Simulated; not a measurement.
# AlN (P6_3mc): Mn_Al, q = 0, part 2 of 2

One charge state (0) of a substitutional impurity in AlN (P6_3mc), run in a cell of 72 host atoms with 1 Al taken out and 1 Mn put in.

Plane-wave PAW DFT, r2SCAN; relaxation and single points of a defect supercell.

So far: The starting structure; Relaxation, r2SCAN.

In doubt: warnings of the run leave room for a lower electronic state (step 2), so energies may not be the lowest and differences between runs may mislead.

**2. Relaxation, r2SCAN (continued)**

Level of this step: plane-wave PAW DFT, r2SCAN; relaxation of all atoms of a defect supercell; PAW set soft_1.

Relaxation path:

| step | energy less that of the first step (eV) | largest force component (eV/Å) |
| --- | --- | --- |
| 1 | 0.0000 | 1.8201 |
| 2 | -1.3777 | 0.9854 |
| 3 | -1.8915 | 0.8092 |
| 4 | -1.9048 | 0.4590 |
| 5 | -1.9152 | 0.0435 |
| 6 | -1.9153 | 0.0667 |
| 7 | -1.9148 | 0.0741 |
| 8 | -1.9163 | 0.0447 |
| 9 | -1.9166 | 0.0057 |
| 10 | -1.9166 | 0.0060 |

Relaxation step 7 was tried and not accepted.

The atoms that moved most (Å, from the sites as typed, ahead of the random displacement, the mean shift of all atoms taken out):

```
atom      dx      dy      dz  length
 N43   0.011   0.093  -0.002   0.094
 N11  -0.064  -0.056  -0.007   0.085
 N35   0.042  -0.034  -0.009   0.055
 N36   0.000   0.002   0.024   0.024
 Al2  -0.003  -0.019   0.007   0.020
Al45   0.002   0.018  -0.007   0.020
Al41   0.003   0.016   0.010   0.019
Al66   0.012   0.014   0.006   0.019
```

The largest force component ends at 0.0060 eV/Å, within the tolerance of 0.02 eV/Å. The energy fell by 1.92 eV, counted from the randomly displaced start.

Neighbours of Mn34 at the end:

```csv
atom,distance (Å)
N40,1.910
N35,1.939
N11,1.958
N43,1.977
N36,3.040
Al9,3.059
Al41,3.061
Al33,3.066
Al13,3.078
Al37,3.082
Al45,3.088
Al10,3.109
Al26,3.114
Al58,3.115
Al2,3.117
Al42,3.119
```

**3. Single point**

The relaxed structure is kept and the sampling changed to a 2×2×2 shifted mesh. This run also reports how far each state near the gap is spread, and the spin density at the nuclei.

The sampling is now a 2×2×2 shifted mesh.

q0_M2.point/input.yaml

```yaml
crystal:
  checkpoint: "../q0_M2.relax.run"
  host: checkpoint
basis:
  ecutwfc: 500
  xc_grid: 2
hamiltonian:
  xc: r2scan
  pseudopotentials: { kind: paw, paw: { folder: soft_1 } }
kpoints:
  mp_grid: { grid: [2, 2, 2], shift: [0.5, 0.5, 0.5] }
magnetization:
  spin_polarized: true
  initial_magnetization: 2
  spin_locking: { lock_magnetization: hard }
scf:
  occupations: { method: fermi_dirac, width: 0.01 }
  max_iter: 100
output:
  forces: true
  eigenvalues: true
  charged_corrections:
    epsilon: [4.49, 4.49, 4.72]
    static_epsilon: [8.15, 8.15, 9.65]
    defect_position: [0.444444, 0.555556, 0.499602]
  eigenstates: { localisation: true }
  populations: true
  efg: {}
checkpoint:
  read: "../q0_M2.relax.run"
  write: "../q0_M2.point.run"
  compress: false
  write_wavefunctions: false
  write_every: 100000
```

Launch:

```bash
$ dft run input.yaml --threads 8 --pin off --max-ram 15073MiB --backend cpu --events-out ev --progress --plain --runs-dir out
```

Numbers of over 12 decimals in the logs are rounded to 6 here.

The log of the run:

```text
[...]
crystal.checkpoint: the structure is that of <dir>, a `relax` run, at its step 10: its result, under r2scan at a charge of 0 e; 72 atoms read, 1 with a starting moment; crystal.structure_sha256 for this input is
[...]
Crystal: 72 atoms, lattice volume = 748.907 Å³
Basis set: ecut = 500 eV, 18913 PW (Γ), exchange–correlation on 144×144×150 points (8 copies of the dense FFT grid, shifted against one another)
Bands: 223, of which v1, the nominal top of the filled ones, is band 150 counted from 1 (149 counted from 0)
Symmetry: 1 space group operations
[...]
k-points: 4 of 8 (time reversal used)
[...]
Stability of the state it starts from, as read at its close in the collinear treatment: not read, because the mixer in use, unlike msr1, does not test its closes by its own steps (another_mixer); its run was given moments
Starting moments: Σ|m| = 2 μB on 1 of 72 sites; this step starts from the density that it was given
[...]
SCF iter  28: F=-36784.580305 eV  HF=-36784.580305 eV  |F-HF|=7.11e-8  |Δ(HF+E_count)|=   2.83e-8  Δρ=1.93e-6 (↑1.68e-6 ↓1.93e-6)  dr2=1.95e-8  dr2_τ=4.16e-10  dr2_m=1.05e-8  M=2.000 μB ∫|m|=2.599 μB  ethr=1.96e-11  ⟨swp⟩=6.0  Hψ=6859  notcnv=0
SCF 1 converged in 28 iterations: F = -36784.580305 eV  dr2 = 1.95e-8
[...]
this state was not tested for a lower state beside it, because the mixer in use, unlike msr1, does not test its closes by its own steps (another_mixer; see scf.mixing.algorithm and scf.lower_state_search)
SCF converged after 28 iterations
Magnetization: 2.0000 μB (151.0000 up, 149.0000 down)
Absolute magnetization: 2.7647 μB (∫|ρ↑−ρ↓|, with the PAW one-centre terms)
[...]
Per-site moments (μB) at R_I (Å): [(2.9748948096256306e-5, 0.777898), (0.00108197, 0.766447), (0.000406438, 0.777831), [... 69 left out ...]
Free energy (F): -36784.580305 eV
[...]
Internal energy: -36784.580305 eV  (E = F + TS)
E sigma→0 (E₀):  -36784.580305 eV
Fermi energy:    9.496447 (↑ 9.370749, ↓ 9.762271) eV
[...]
--- Forces (eV/Å), atoms counted from 1 ---
  atom   1  Al     0.03144210    -0.01759311    -0.02395839
  atom   2  Al     0.01440672    -0.00915334     0.00651567
  [... 8 atoms left out ...]
  atom  11  N      0.08603262     0.04063815    -0.00672689
  [... 1 atom left out ...]
  atom  13  Al     0.03362613    -0.01247943    -0.02035750
  [... 20 atoms left out ...]
  atom  34  Mn    -0.04708047    -0.02797861    -0.00347436
  atom  35  N      0.05986112    -0.09179291     0.02259876
  atom  36  N     -0.04692981     0.02175706     0.02670957
  atom  37  Al     0.02430264    -0.02392078    -0.02495367
  [... 2 atoms left out ...]
  atom  40  N     -0.03412788     0.01073210     0.01702015
  atom  41  Al     0.02804408    -0.01194248    -0.01377381
  [... 1 atom left out ...]
  atom  43  N     -0.07548863     0.03755803    -0.02081399
  [... 1 atom left out ...]
  atom  45  Al     0.01953449    -0.01503834    -0.01705657
  [... 27 atoms left out ...]
  max |Σ_I F_I| component: 1.20e-2 eV/Å
--- PAW observables at the nuclei: V_zz in 10²¹ V/m², potentials from the cell's mean, atoms counted from 1 ---
  [... 20 lines on atoms farther from the defect left out ...]
  atom  11  N  V_zz =    -1.110275   η = 0.8179   by run symmetry: allowed
            electrostatic potential = -516.696101 V   contact ρ = 1411.488085 e/Å³   contact ρ_s (e/Å³): all electrons +0.077959, valence +0.094814
  [... 2 lines on atoms farther from the defect left out ...]
  atom  13  Al V_zz =    +0.638929   η = 0.9673   by run symmetry: allowed
[...]
atom  34  Mn V_zz =   +14.855729   η = 0.1385   by run symmetry: allowed
[...]
atom  35  N  V_zz =    +1.227509   η = 0.6633   by run symmetry: allowed
[...]
atom  36  N  V_zz =    +0.468266   η = 0.1088   by run symmetry: allowed
[...]
atom  37  Al V_zz =    +0.607715   η = 0.8246   by run symmetry: allowed
[...]
atom  40  N  V_zz =    +2.457734   η = 0.0062   by run symmetry: allowed
[...]
atom  41  Al V_zz =    +0.432817   η = 0.5506   by run symmetry: allowed
[...]
atom  43  N  V_zz =    +0.933313   η = 0.7141   by run symmetry: allowed
[...]
atom  45  Al V_zz =    -0.648181   η = 0.9317   by run symmetry: allowed
[...]
--- Band table (eV; the first three rows and the last of 8) ---
[...]
[... further k-points left out ...]
--- Löwdin populations: 72 sites ---
  site symbol       q [e]    m [muB]
     0     Al      1.8643     0.0001
     1     Al      1.8812     0.0081
  [... 8 atoms left out ...]
    10      N      6.0507     0.0235
  [... 1 atom left out ...]
    12     Al      1.8798     0.0063
  [... 20 atoms left out ...]
    33     Mn     13.7051     1.7751
    34      N      6.0325     0.0200
    35      N      6.0665    -0.0023
    36     Al      1.8788     0.0063
  [... 2 atoms left out ...]
    39      N      5.9739     0.0353
    40     Al      1.8868     0.0064
  [... 1 atom left out ...]
    42      N      6.0750     0.0483
  [... 1 atom left out ...]
    44     Al      1.8811     0.0059
  [... 27 atoms left out ...]
  spilling = 0.008225 (of n_electrons = 300.000000)
```

Elapsed: 75 s, on 8 threads of AMD EPYC 9B45 (Zen 5), shared host; peak memory 7.5 GiB.

Reading the cycles: dr2 is the Hartree energy of the density residual (eV), the measure of convergence; HF is the Harris–Foulkes estimate of the energy, which meets the free energy F at convergence.

Under r2SCAN at a 2×2×2 shifted mesh the largest force component on this structure is 0.09 eV/Å.

States next to the filling edge at the first k-point, on the run's own zero (eigenstates.tsv). The participation number counts the atoms that a state is spread over, of 72; bands count from 0.

```csv
spin,band,energy (eV),occupation,participation,largest share on,share
down,143,6.460,1.00,40.9,N51,0.06
down,144,6.605,1.00,43.8,N7,0.03
down,145,6.620,1.00,36.5,N36,0.08
down,146,6.675,1.00,37.5,N19,0.04
down,147,6.779,1.00,42.7,N51,0.04
down,148,9.079,1.00,1.9,Mn34,0.72
down,149,10.452,0.00,2.2,Mn34,0.67
down,150,10.552,0.00,1.7,Mn34,0.77
down,151,10.757,0.00,2.1,Mn34,0.69
down,152,11.595,0.00,2.4,Mn34,0.64
down,153,13.035,0.00,66.5,Al1,0.02
up,145,6.598,1.00,41.6,N36,0.04
up,146,6.660,1.00,38.4,N27,0.05
up,147,6.763,1.00,42.3,N51,0.04
up,148,7.358,1.00,3.0,Mn34,0.56
up,149,8.019,1.00,2.7,Mn34,0.59
up,150,8.651,1.00,3.1,Mn34,0.53
up,151,9.920,0.00,2.6,Mn34,0.61
up,152,10.369,0.00,2.0,Mn34,0.69
up,153,13.019,0.00,67.1,Al1,0.02
up,154,13.057,0.00,64.0,Al38,0.03
up,155,13.158,0.00,68.7,N48,0.02
```

Under r2SCAN at the first k-point of a 2×2×2 shifted mesh, the highest filled state is spin down, spread over 2 of 72 atoms, and the lowest empty one, 0.84 eV above it, is spin up, spread over 3 of 72 atoms.

Valence electrons by atom (Löwdin), nearest atoms first, with the excess over far atoms of the same element, which can also hold differences between inequivalent host sites (the log counts sites from 0):

| atom | distance from the centre (Å) | electrons | excess |
| --- | --- | --- | --- |
| Mn34 | 0.02 | 13.705 | - |
| N40 | 1.89 | 5.974 | -0.095 |
| N35 | 1.94 | 6.033 | -0.036 |
| N11 | 1.97 | 6.051 | -0.018 |
| N43 | 1.97 | 6.075 | 0.006 |
| N36 | 3.06 | 6.067 | -0.002 |
| Al37 | 3.07 | 1.879 | 0.014 |
| Al45 | 3.07 | 1.881 | 0.016 |

The largest moments in the atoms' spheres: Mn34 1.53, N40 0.04, N35 0.02, N43 0.01, N11 0.01, N51 0.01 μB.

Contact couplings A = (2/3) μ0 ge μB gN μN ρs / (2S h), for each element's most abundant magnetic isotope:

| atom | isotope | distance from the centre (Å) | contact spin density (e/Å³) | A (MHz) |
| --- | --- | --- | --- | --- |
| Mn34 | 55Mn | 0.02 | -1.01 | -82.4 |
| Al58 | 27Al | 3.11 | 0.136 | 11.7 |
| Al45 | 27Al | 3.07 | 0.132 | 11.4 |
| Al13 | 27Al | 3.07 | 0.127 | 11.0 |
| Al37 | 27Al | 3.07 | 0.124 | 10.7 |
| Al66 | 27Al | 3.12 | -0.118 | -10.2 |
| Al42 | 27Al | 3.12 | -0.113 | -9.7 |
| Al26 | 27Al | 3.12 | 0.107 | 9.3 |
| N43 | 14N | 1.97 | 0.252 | 6.0 |
| Al41 | 27Al | 3.07 | 0.0685 | 5.9 |

From the caveats of place-levels on the r2SCAN run of this state at a 2×2×2 shifted mesh, each cut to its opening words:

- charge 0 (2 μB): flagged: stability check not made

**4. Outcome**

| Item | Value |
| --- | --- |
| charge | 0 |
| total moment | 2.00 μB, locked in the input |
| energy over the lowest state of this charge, uncorrected | 1.07 eV |
| energy gained in the first finished relaxation of this state as set up | 1.92 eV, from the randomly displaced start |
| largest displacement from the ideal sites | 0.09 Å |
| neighbours of Mn34 | N 1.91, N 1.94, N 1.96, N 1.98, N 3.04, Al 3.06, Al 3.06, Al 3.07, Al 3.08, Al 3.08, Al 3.09, Al 3.11, Al 3.11, Al 3.12 Å |
| move of Mn34 off its site | 0.02 Å |
| highest filled state at the first k-point | spin down, spread over 2 of 72 atoms |
| lowest empty state at the first k-point | 0.84 eV above it, spin up, spread over 3 of 72 atoms |
| largest moment in an atom's sphere | 1.53 μB on Mn34 |
| largest contact hyperfine coupling | -82 MHz (55Mn, Mn34) |

In words: At charge 0 the cell relaxes by 1.92 eV from its start (a figure that depends in part on that start) in its first finished relaxation; after the last one (r2SCAN) atoms stand up to 0.09 Å from the ideal sites; at the first k-point the highest filled state is spread over 2 of 72 atoms and the lowest empty one lies 0.84 eV above it. place-levels (r2SCAN) holds charge 0 at 4 μB (lowest), 2 μB (1.07 eV over the lowest) and 0 μB (1.56 eV over the lowest), and puts (+1/0) at 1.21 eV and (0/−1) at 2.11 eV above the valence top, with a gap of 4.88 eV. Another run of this charge, with another spin or start, lies 1.07 eV lower under r2SCAN at a 2×2×2 shifted mesh, so this is not the ground state. The energy fell by 1.917 eV from the randomly displaced start; against the sites as typed, N43 ends farthest off, by 0.09 Å, once the mean shift is taken out. What this leaves open: r2SCAN makes the gap too small and tends to spread out bound carriers.

[Logs are printed without paths, hosts, clocks, repeated set-up lines and the standing remarks that a program may print on its own settings, such as how far it seeks lower states.]

[Hosts, paths, dates, database ids (printed as entryN), source tags and the programs' standing remarks are cut or masked in the printed files.]

[A defect's name tells the site on which it was built; relaxed atoms can leave that site.]

[For some hosts the program warned that the k-mesh of the response run may be too coarse for force constants and the static dielectric constant; such warnings are not shown here.]
